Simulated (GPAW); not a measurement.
Computed results, one entry a study.

## Near-edge structure at the O K edge of Hg2MoO4 (C2/c)

It takes space group C2/c (No. 15, monoclinic). The conventional cell has a = 8.792 Å, b = 11.746 Å, c = 4.928 Å, α = 90.00°, β = 115.01°, γ = 90.00°. Hg has 3 O at 2.17 to 2.61 Å and 1 Hg at 2.57 Å nearest. Nearest to Mo lie 4 O at 1.74 to 1.90 Å. Nearest to O lie 1 Mo at 1.74 Å and 2 Hg at 2.57 to 2.61 Å. Nearest to O lie 1 Mo at 1.90 Å and 1 Hg at 2.17 Å. Farther neighbours and most contacts between anions are not listed.

* method: X-ray absorption from dipole matrix elements to empty bands, plane-wave PAW LDA (and 1 further level or step)
* program: GPAW 26.7.0
* settings of one run: absorber element O, edge K, core hole FCH, cutoff 500 eV, 3×2×2 k-mesh, smearing width 0.02 eV, charge keyword 0 e, hole distance 4.928 Å, k mesh spectrum 4×3×3, empty bands 150, core width tabulated 0.1559 eV
* cost: 5 runs, 7.9 min in all on 4 MPI ranks of Intel Xeon Platinum 8488C (Sapphire Rapids), shared host (the runs of this entry)
* notes: The holes are only 4.9 Å apart, so the shape is probably not converged with cell size; no larger cell was run here. The mesh is coarse (0.35 Å⁻¹ between points), so small maxima may be mesh ripples. The structure is a computed Materials Project entry and may be a hypothetical form.
* absorber and edge: O K, atom 7 of the ground-state input (counted from 1)
* surroundings: 1 Mo at 1.74 Å (terminal, site symmetry 1)
* highest intensity below 16 eV: 0.5 eV above the zero, height 3.18
* photon energy of the zero, with the added terms: 525.1 eV (raw 533.9 eV; LDA puts this hole about 4 eV below PBE, itself good to a few eV)

The O K edge of atom 7, with 1 Mo at 1.74 Å (terminal, site symmetry 1), has its highest intensity of the first 16 eV at 0.5 eV above the zero, near 526 eV in photon energy (LDA puts this hole about 4 eV below PBE, itself good to a few eV), 3.2 times the mean level of the first 20 eV (Gaussian full width 0.9 eV up to 4 eV, rising linearly to 3.5 eV at 25 eV). The O K spectra of the 2 sites differ in shape by up to 31 % r.m.s. after the best shift, and their zeros spread over 0.05 eV.

[Hosts, paths, dates, database ids (printed as entryN), source tags and the programs' standing remarks are cut or masked in the printed files.]

[Lists of maxima count a maximum above −3 eV only where it reaches 4 % of the highest in the window and stands out from its surroundings by 2 % of it (1.5 % where it reaches 55 %); shoulders and weaker maxima are passed over, and of the rest the first, up to two pre-edge ones and the few strongest are named.]
